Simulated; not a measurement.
Rows from a G0W0 calculation on Pb on the Sn site in SnO2 (24-atom cell) (G0W0 on LDA, plane waves, PAW; PAW set soft_1; 3×3×2 mesh, 340 empty bands, screening to 90 eV, PAW set soft_1 files), in eV. Spin-orbit coupling is left out.

| row | Σx | Σc | Vxc | Z |
| --- | --- | --- | --- | --- |
| A | -27.11 | 5.58 | -21.23 | 0.74 |
| B | -15.51 | -2.91 | -19.67 | 0.81 |
| C | -15.95 | -3.48 | -21.11 | 0.79 |
| D | -14.42 | -4.11 | -20.32 | 0.79 |
| E | -26.38 | 5.25 | -20.92 | 0.74 |
| F | -26.62 | 4.91 | -21.53 | 0.75 |

Q: Which rows are filled states and which are empty ones, and how can one tell?

Filled: A, E and F. Empty: B, C and D. The sign of Σc tells: for a filled state bare exchange, which holds its interaction with itself, lies below Vxc (Σx − Vxc is -5.1 eV or lower here) and screening gives part back as a positive Σc. For an empty state Σx lies above Vxc (+4.2 eV or more) and the Coulomb hole leaves Σc negative.

Cost of the run (G0W0, LDA, Sn7PbO16, 24 atoms, k-mesh 3×3×2, cutoff 420 eV, 340 empty bands, screening cutoff 90 eV, contour deformation): 8.6 min of wall time on 8 threads of Intel Xeon at 2.70GHz, shared host.

[Runs of the session that timed out or met a known fault of the program may be left out.]

[Cells called generated may have been cut or substituted from an entry of the Crystallography Open Database or the Materials Project.]

[Hosts, paths, dates, database ids (printed as entryN), source tags and the programs' standing remarks are cut or masked in the printed files.]
